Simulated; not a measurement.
**Optical spectrum of LiCaF3, level by level**

How far do the settings move the optical read-outs of LiCaF3?

Calculated with an electronic-structure code; DFT, PBE, plane-wave PAW, default files, scalar-relativistic, independent-particle optical response without local fields.

### Step 1. The structure

The structure is cubic, space group Pm-3m (No. 221). Conventional cell: a = 3.761 Å, b = 3.761 Å, c = 3.761 Å, α = 90.00°, β = 90.00°, γ = 90.00°. Nearest to Ca lie 12 F at 2.66 Å. Nearest to F lie 2 Li at 1.88 Å and 4 Ca at 2.66 Å. Li has 6 F at 1.88 Å nearest. Farther neighbours and most contacts between anions are not listed.

### Step 2. Spectrum

The spectrum is a sum over vertical transitions between filled and empty bands at the fixed density, so many empty bands are needed.

input.yaml

```yaml
crystal:
  lattice:
    - [3.761244, 0.0, 0.0]
    - [0.0, 3.761244, 0.0]
    - [0.0, 0.0, 3.761244]
  atoms:
    - { symbol: Ca, position: [0.0, 0.0, 0.0] }
    - { symbol: F, position: [0.5, 0.0, 0.5] }
    - { symbol: F, position: [0.5, 0.5, 0.0] }
    - { symbol: F, position: [0.0, 0.5, 0.5] }
    - { symbol: Li, position: [0.5, 0.5, 0.5] }
kpoints:
  mp_grid: { grid: [6, 6, 6] }
scf:
  occupations: { method: fixed }
hamiltonian:
  xc: pbe
  pseudopotentials: { kind: paw }
output:
  optics:
    e_range: [0, 30]
    de: 0.05
    sigma: 0.1
    nscf_kmesh: { grid: [7, 7, 7] }
    bands: auto
```

Started as:

```bash
$ dft run input.yaml --threads 2 --pin off --max-ram 5120MiB --backend cpu --events-out ev --progress --plain --runs-dir out
```

Numbers of over 12 decimals in the logs are rounded to 6 here.

The log of the run:

```text
[...]
Crystal: 5 atoms, lattice volume = 53.210 Å³
Basis set: ecut = 420 eV, 1021 PW (Γ)
Bands: 22, of which v1, the nominal top of the filled ones, is band 17 counted from 1 (16 counted from 0)
[...]
Space group: Pm-3m (ITA 221), of the structure as read, at distance tolerance 3.8e-5 Å
k-points: 20 of 216
[...]
preconditioner: auto → Resta (q_TF=auto, 2.532 Å⁻¹)  ε∞=3.8  [insulator: Δε(μ)=6.464 eV  Ē_g=16.626 eV  n_scr=18 (ndim 8)  ℏωp=27.9 eV  f_vac=0.005  ε∞_Penn≈3.8]
[...]
SCF 1 converged in 9 iterations: F = -4455.069929 eV  dr2 = 2.86e-12
[...]
SCF converged after 9 iterations
Free energy (F): -4455.069929 eV
[...]
Fermi energy:    3.987768 eV
[...]
(head of the table of spectra)
# eps_inf(xx yy zz) = 2.493870 2.493870 2.493870
# eps_inf_bands = all
# eps_inf_summed_bands(xx yy zz) = 2.467707 2.467707 2.467707
# eps_inf_completed(xx yy zz) = 2.493870 2.493870 2.493870
# k_sum = mesh_cells
# eps2_relative_error = 0.0005
# eps_inf_relative_error = 0.0038
# f_sum_n_eff(xx yy zz) = 22.664354 22.664354 22.664354 of n_electrons = 34.000000
# f_sum_n_eff_momentum_only(xx yy zz) = 17.646543 17.646543 17.646543
# n_bands = 77
# n_bands_set_by = photon_energy
# valid_up_to_ev = 55.507351
# evaluated_top_ev = 100.350000
# all_electron_strengths = true
# band_completion = completed
# lanczos_steps = 5
# wanted_up_to_ev = 38.587163
# change_inside_cells = 0.0002 (estimated)
```

Wall time 31 s (2 threads of Arm Neoverse V1, shared host); peak memory 0.69 GiB.

This step gave:

```
electronic dielectric constant ε∞, mean over x, y and z (by symmetry where fewer were run) : 2.494
absorption onset, first axis (α over 10⁴ cm⁻¹, or the direct gap if that lies higher)      : 6.949 eV
main peak of Im epsilon, first axis                                                        : 27.03 eV
least direct gap on the mesh                                                               : 6.600 eV
bands summed                                                                               : 77
spectra valid up to                                                                        : 55.5074 eV
program's estimate of the k-sum error in Im epsilon                                        : 0.05 %
electrons in the f-sum                                                                     : 22.66
```

The Im ε, any direction has structure finer than the step of the table below, so its rows give means over 1 eV, whole bins alone (the curve runs from 0 to 30 eV). Peaks (eV: height): 8.2: 5.49, 9.1: 3.17, 19.1: 1.89, 27.1: 6.03.

Im ε, any direction against photon energy; means over each step:

| photon energy (eV) | Im ε, any direction |
| --- | --- |
| 6 | 1.9e-5 |
| 7 | 0.234 |
| 8 | 3.31 |
| 9 | 2.55 |
| 10 | 2.26 |
| 11 | 1.23 |
| 12 | 0.473 |
| 13 | 0.566 |
| 14 | 0.782 |
| 15 | 0.574 |
| 16 | 0.608 |
| 17 | 1.05 |
| 18 | 1.53 |
| 19 | 1.70 |
| 20 | 1.40 |
| 21 | 1.60 |
| 22 | 1.31 |
| 23 | 0.614 |
| 24 | 0.504 |
| 25 | 0.848 |
| 26 | 2.38 |
| 27 | 4.90 |
| 28 | 0.922 |
| 29 | 0.578 |

### Step 3. Functional r2SCAN

Against step 2, at the same geometry, the functional and the cutoff change.

One rung up from the GGA: a meta-GGA.

This step: DFT, r2SCAN, plane-wave PAW, default files, scalar-relativistic, independent-particle optical response without local fields.

input.yaml, as its differences from that of step 2:

```diff
@@ -16,3 +16,3 @@
 hamiltonian:
-  xc: pbe
+  xc: r2scan
   pseudopotentials: { kind: paw }
```

Total energies of two functionals don't compare. The cutoff isn't typed and follows the default for these files.

The log of the run:

```text
[...]
Crystal: 5 atoms, lattice volume = 53.210 Å³
Basis set: ecut = 500 eV, 1357 PW (Γ), exchange–correlation on 120×120×120 points (64 copies of the dense FFT grid, shifted against one another)
Bands: 22, of which v1, the nominal top of the filled ones, is band 17 counted from 1 (16 counted from 0)
[...]
k-points: 20 of 216
[...]
SCF 1 converged in 9 iterations: F = -4465.620355 eV  dr2 = 9.36e-13
[...]
SCF converged after 9 iterations
Free energy (F): -4465.620355 eV
[...]
Fermi energy:    3.421797 eV
[...]
(head of the table of spectra)
# eps_inf(xx yy zz) = 2.318517 2.318517 2.318517
# eps_inf_bands = all
# eps_inf_summed_bands(xx yy zz) = 2.293099 2.293099 2.293099
# eps_inf_completed(xx yy zz) = 2.318517 2.318517 2.318517
# k_sum = mesh_cells
# eps2_relative_error = 0.0005
# eps_inf_relative_error = 0.0039
# f_sum_n_eff(xx yy zz) = 23.707710 23.707710 23.707710 of n_electrons = 34.000000
# f_sum_n_eff_momentum_only(xx yy zz) = 16.914976 16.914976 16.914976
# n_bands = 77
# n_bands_set_by = photon_energy
# valid_up_to_ev = 57.701598
# evaluated_top_ev = 103.600000
# all_electron_strengths = true
# band_completion = completed
# lanczos_steps = 5
# wanted_up_to_ev = 38.587163
# change_inside_cells = 0.0001 (estimated)
```

Wall time 41 s (2 threads); peak memory 0.78 GiB.

Numbers from this step:

* electronic dielectric constant ε∞, mean over x, y and z (by symmetry where fewer were run): 2.319
* absorption onset, first axis (α over 10⁴ cm⁻¹, or the direct gap if that lies higher): 7.867 eV
* main peak of Im epsilon, first axis: 28.37 eV
* least direct gap on the mesh: 7.351 eV
* spectra valid up to: 57.7016 eV
* electrons in the f-sum: 23.71

The Im ε has structure finer than the step of the table below, so its rows give means over 1 eV, whole bins alone (the curve runs from 0 to 30 eV). Peaks (eV: height): base run 8.2: 5.49, 9.1: 3.17, 19.1: 1.89, 27.1: 6.03; functional r2SCAN 9.0: 4.66, 9.9: 2.86, 20.2: 1.83, 28.4: 6.33.

The runs together. Table of Im ε by photon energy; means over each step:

| photon energy (eV) | base run | functional r2SCAN |
| --- | --- | --- |
| 6 | 1.9e-5 | 0 |
| 7 | 0.234 | 0.00150 |
| 8 | 3.31 | 0.437 |
| 9 | 2.55 | 3.10 |
| 10 | 2.26 | 2.23 |
| 11 | 1.23 | 1.94 |
| 12 | 0.473 | 0.980 |
| 13 | 0.566 | 0.438 |
| 14 | 0.782 | 0.508 |
| 15 | 0.574 | 0.645 |
| 16 | 0.608 | 0.591 |
| 17 | 1.05 | 0.505 |
| 18 | 1.53 | 0.926 |
| 19 | 1.70 | 1.41 |
| 20 | 1.40 | 1.61 |
| 21 | 1.60 | 1.41 |
| 22 | 1.31 | 1.47 |
| 23 | 0.614 | 1.37 |
| 24 | 0.504 | 0.760 |
| 25 | 0.848 | 0.408 |
| 26 | 2.38 | 0.684 |
| 27 | 4.90 | 1.66 |
| 28 | 0.922 | 5.12 |
| 29 | 0.578 | 1.59 |

ε∞ goes from 2.49 to 2.32, the least direct gap goes from 6.60 to 7.35 eV, the onset goes from 6.95 to 7.87 eV and the main peak goes from 27.0 to 28.4 eV, at 1.3 times the base run's time.

### Step 4. A changed input

In this try the input is made faulty on purpose, to show what that does.

This step: DFT, PBE, plane-wave PAW, default files, scalar-relativistic, independent-particle optical response without local fields.

input.yaml, as its differences from that of step 3:

```diff
@@ -15,4 +15,5 @@
   occupations: { method: fixed }
+  max_iter: 60
 hamiltonian:
-  xc: r2scan
+  xc: pbe
   pseudopotentials: { kind: paw }
@@ -25 +26,2 @@
     bands: auto
+    scissors: -8.0
```

The log of the run:

```text
Engine: dft, aarch64-unknown-linux-gnu
Pseudopotentials: kind: paw
Pseudopotential: Ca, paw, valence charge 10, recommended cutoff 420 eV (normal), Ca.paw
Pseudopotential: F, paw, valence charge 7, recommended cutoff 420 eV (normal), F.paw
Pseudopotential: Li, paw, valence charge 3, recommended cutoff 420 eV (normal), Li.paw
Functional definition: PBE
  parameter kappa = 0.804
  parameter beta = 0.066725
  exchange = pbe_x(kappa = kappa, mu = beta*pi^2/3)
  correlation = pbe_c(beta = beta)
Crystal: 5 atoms, lattice volume = 53.210 Å³
Basis set: ecut = 420 eV, 1021 PW (Γ)
Bands: 22, of which v1, the nominal top of the filled ones, is band 17 counted from 1 (16 counted from 0)
Symmetry: 48 space group operations
Space group: Pm-3m (ITA 221), of the structure as read, at distance tolerance 3.8e-5 Å
k-points: 20 of 216
Non-local potential: Ca, projectors of the file, l = 0: 3, l = 1: 2, l = 2: 2
Non-local potential: F, projectors of the file, l = 0: 2, l = 1: 2, l = 2: 1
Non-local potential: Li, projectors of the file, l = 0: 3, l = 1: 2, l = 2: 1
PAW form: soft (Blöchl's): semilocal exchange-correlation on the pseudo side does not see the compensation charge
PAW one-centre angular grid: Ca, 110 points (default); XC on 64 Gauss nodes
PAW one-centre angular grid: F, 110 points (default); XC on 64 Gauss nodes
PAW one-centre angular grid: Li, 110 points (default); XC on 64 Gauss nodes
Initial density: superposition of atomic densities (neutral atoms: chi_scale 0, normalization atom), corrected by the library's trained network
Initial wavefunctions: pseudopotential atomic-orbital guess
Functional: x = pbe(κ = 0.804, μ = 0.219515), c = pbe(β = 0.066725)
SCF iter   1: F=—  HF=-4455.069878 eV  |F-HF|=—  |Δ(HF+E_count)|=         —  Δρ=1.73e-3  dr2=8.88e-4  ethr=1.77e-3  ⟨swp⟩=4.3  Hψ=2007  notcnv=0  defer=44
preconditioner: auto → Resta (q_TF=auto, 2.532 Å⁻¹)  ε∞=3.8  [insulator: Δε(μ)=6.464 eV  Ē_g=16.626 eV  n_scr=18 (ndim 8)  ℏωp=27.9 eV  f_vac=0.005  ε∞_Penn≈3.8]
SCF iter   2: F=—  HF=-4455.069865 eV  |F-HF|=—  |Δ(HF+E_count)|=   1.26e-5  Δρ=9.15e-4  dr2=5.04e-4  ethr=2.61e-6  ⟨swp⟩=2.1  Hψ=817  notcnv=0  defer=60
SCF iter   3: F=—  HF=-4455.069977 eV  |F-HF|=—  |Δ(HF+E_count)|=   1.11e-4  Δρ=7.62e-4  dr2=1.94e-4  ethr=1.48e-6  ⟨swp⟩=2.0  Hψ=761  notcnv=0  defer=58
SCF iter   4: F=—  HF=-4455.069924 eV  |F-HF|=—  |Δ(HF+E_count)|=   5.28e-5  Δρ=1.62e-4  dr2=1.48e-5  ethr=5.72e-7  ⟨swp⟩=2.0  Hψ=755  notcnv=0  defer=33
SCF iter   5: F=—  HF=-4455.069930 eV  |F-HF|=—  |Δ(HF+E_count)|=   5.65e-6  Δρ=4.04e-5  dr2=1.03e-6  ethr=4.35e-8  ⟨swp⟩=2.5  Hψ=738  notcnv=0  defer=24
SCF iter   6: F=—  HF=-4455.069929 eV  |F-HF|=—  |Δ(HF+E_count)|=   5.94e-7  Δρ=8.42e-6  dr2=2.83e-8  ethr=3.03e-9  ⟨swp⟩=2.0  Hψ=711  notcnv=0  defer=24
SCF iter   7: F=—  HF=-4455.069929 eV  |F-HF|=—  |Δ(HF+E_count)|=   3.33e-8  Δρ=1.11e-6  dr2=7.53e-10  ethr=8.33e-11  ⟨swp⟩=2.0  Hψ=749  notcnv=0  defer=24
SCF iter   8: F=—  HF=-4455.069929 eV  |F-HF|=—  |Δ(HF+E_count)|=  3.06e-10  Δρ=3.84e-7  dr2=9.16e-11  ethr=2.21e-12  ⟨swp⟩=2.9  Hψ=823  notcnv=0  defer=24
SCF iter   9: F=-4455.069929 eV  HF=-4455.069929 eV  |F-HF|=1.82e-12  |Δ(HF+E_count)|=  2.82e-11  Δρ=6.45e-8  dr2=2.86e-12  ethr=1.00e-12  ⟨swp⟩=7.4  Hψ=1865  notcnv=0
SCF 1 converged in 9 iterations: F = -4455.069929 eV  dr2 = 2.86e-12
[...]
NSCF: frozen V_eff on 20 k-points
WARN: output.optics: the band pass at 85 bands failed: optics analysis refused: output.optics.scissors = -8 eV cannot be applied: the least direct gap is 6.600377 eV, at k = (0.000000, 0.000000, 0.000000) in fractional coordinates (k-point 0, solve channel 0, both counted from 0), and the shift would move that transition to zero photon energy or below. Give a shift above -6.600377 eV, or none. The run goes on with spectra that are summed over 22 bands without it; where that sum gives spectra that were to be completed, the notice optics_band_completion says what they give
NSCF: frozen V_eff on 20 k-points
WARN: output.optics: not made: optics analysis refused: output.optics.scissors = -8 eV cannot be applied: the least direct gap is 6.600377 eV, at k = (0.000000, 0.000000, 0.000000) in fractional coordinates (k-point 0, solve channel 0, both counted from 0), and the shift would move that transition to zero photon energy or below. Give a shift above -6.600377 eV, or none. The run goes on to what it still can, and will not end as completed
SCF converged after 9 iterations
Free energy (F): -4455.069929 eV
Harris-Foulkes:  -4455.069929 eV  (|F-HF|=1.82e-12)
Internal energy: -4455.069929 eV  (E = F + TS)
E sigma→0 (E₀):  -4455.069929 eV
Fermi energy:    3.987768 eV
--- Per-component energies (eV) ---
  E_band       = -275.292752
  E_kinetic    = 922.754621
  E_local      = -2232.636150  (includes V_loc(G=0)·N_el)
  E_nonlocal   = 250.292131
  E_hartree    = 777.834593
  E_xc         = -390.449813
  E_vxc        = -495.861710  (∫ρ·V_xc dr)
  E_paw        = -1481.083431  (= ΣΔE_a)
  E_vpaw       = -275.516926  (= ΣTr[D̂ρ^β])
  E_aug_tail   = 0.006139  (compensation charges beyond the density's cutoff)
  E_ewald      = -2301.788020
  E_smearing   = -0.000000  (= −TS)
  E_closure    = 0.000000  (closes the sum)
  Σ components = -4455.069929   (vs F -4455.069929, Δ=0.00e0)
--- Band table (eV; the first three rows and the last of 20) ---
  k-point 0: bands = [... 13 lower, 3.1733, 3.8749, 3.8749, 3.8749, 10.4753, 10.4753, 10.8567, 12.0597, ... 1 higher]
  k-point 1: bands = [... 13 lower, 3.0877, 3.6269, 3.7992, 3.7992, 10.7444, 10.7523, 11.4117, 12.0942, ... 1 higher]
  k-point 2: bands = [... 13 lower, 2.9075, 3.1209, 3.6480, 3.6480, 11.2709, 11.3280, 12.1650, 12.6104, ... 1 higher]
  k-point 19: bands = [... 13 lower, 3.8648, 3.9878, 3.9878, 3.9878, 11.4583, 11.4583, 11.4583, 12.8419, ... 1 higher]
Error: optics analysis refused: output.optics.scissors = -8 eV cannot be applied: the least direct gap is 6.600377 eV, at k = (0.000000, 0.000000, 0.000000) in fractional coordinates (k-point 0, solve channel 0, both counted from 0), and the shift would move that transition to zero photon energy or below. Give a shift above -6.600377 eV, or none
```

Elapsed: 4.4 s, on 2 threads; peak memory 0.31 GiB.

The run ended with an error after its SCF cycle had converged; no result of it is taken.

The program's message: “Error: optics analysis refused: output.optics.scissors = -8 eV cannot be applied: the least direct gap is 6.600377 eV, at k = (0.000000, 0.000000, 0.000000) in fractional coordinates (k-point 0, solve …”

The fault put into the input: a negative scissors shift larger than the direct gap (output.optics.scissors = -8.0).

The base run's input doesn't have this fault.

### Step 5. Static response, LDA

A static field by perturbation theory: the induced potential is included, and the Born charges come with it.

This step: DFT, LDA, plane-wave PAW, default files, scalar-relativistic, static field response by perturbation theory with local fields.

input.yaml, the sections that differ from step 4:

```yaml
scf:
  occupations: { method: fixed }
hamiltonian:
  xc: lda
  pseudopotentials: { kind: paw }
dielectric: {}
# crystal, kpoints: as in step 4
# output: removed
```

The log of the run:

```text
[...]
Crystal: 5 atoms, lattice volume = 53.210 Å³
Basis set: ecut = 420 eV, 1021 PW (Γ), exchange–correlation on 54×54×54 points (8 copies of the dense FFT grid, shifted against one another)
Bands: 22, of which v1, the nominal top of the filled ones, is band 17 counted from 1 (16 counted from 0)
[...]
k-points: 40 of 216 (irreducible under 8 space group operations, time reversal used)
[...]
SCF 1 converged in 8 iterations: F = -4364.392344 eV  dr2 = 4.05e-11
[...]
DFPT response loops at Γ: preconditioner auto → none (the input reference at scf.mixing.eps_inf says where Resta's filter doesn't serve); β = 0.50; Broyden in place of MSR1
SCF converged after 8 iterations
Free energy (F): -4364.392344 eV
[...]
Fermi energy:    3.552102 eV
[...]
ε∞ (high-frequency dielectric tensor):
[...]
```

It took 8.4 s on 2 threads; peak memory 0.41 GiB.

Numbers from this step:

| Item | Value |
| --- | --- |
| electronic dielectric constant ε∞, mean over x, y and z (by symmetry where fewer were run) | 2.468 |

ε∞ with local fields:

```
2.47 0.00 0.00
0.00 2.47 0.00
0.00 0.00 2.47
```

Diagonal elements. Born, by row:

| atom | Z*xx (e) | Z*yy (e) | Z*zz (e) |
| --- | --- | --- | --- |
| Ca1 | 2.522 | 2.522 | 2.522 |
| F2 | -1.215 | -1.074 | -1.215 |
| F3 | -1.215 | -1.215 | -1.074 |
| F4 | -1.074 | -1.215 | -1.215 |
| Li5 | 0.982 | 0.982 | 0.982 |

The ε∞ with local fields is isotropic, 2.47.

[end of part 1 of 2]

[Logs are printed without paths, hosts, clocks, repeated set-up lines and the standing remarks that a program may print on its own settings, such as how far it seeks lower states.]

[Hosts, paths, dates, database ids (printed as entryN), source tags and the programs' standing remarks are cut or masked in the printed files.]
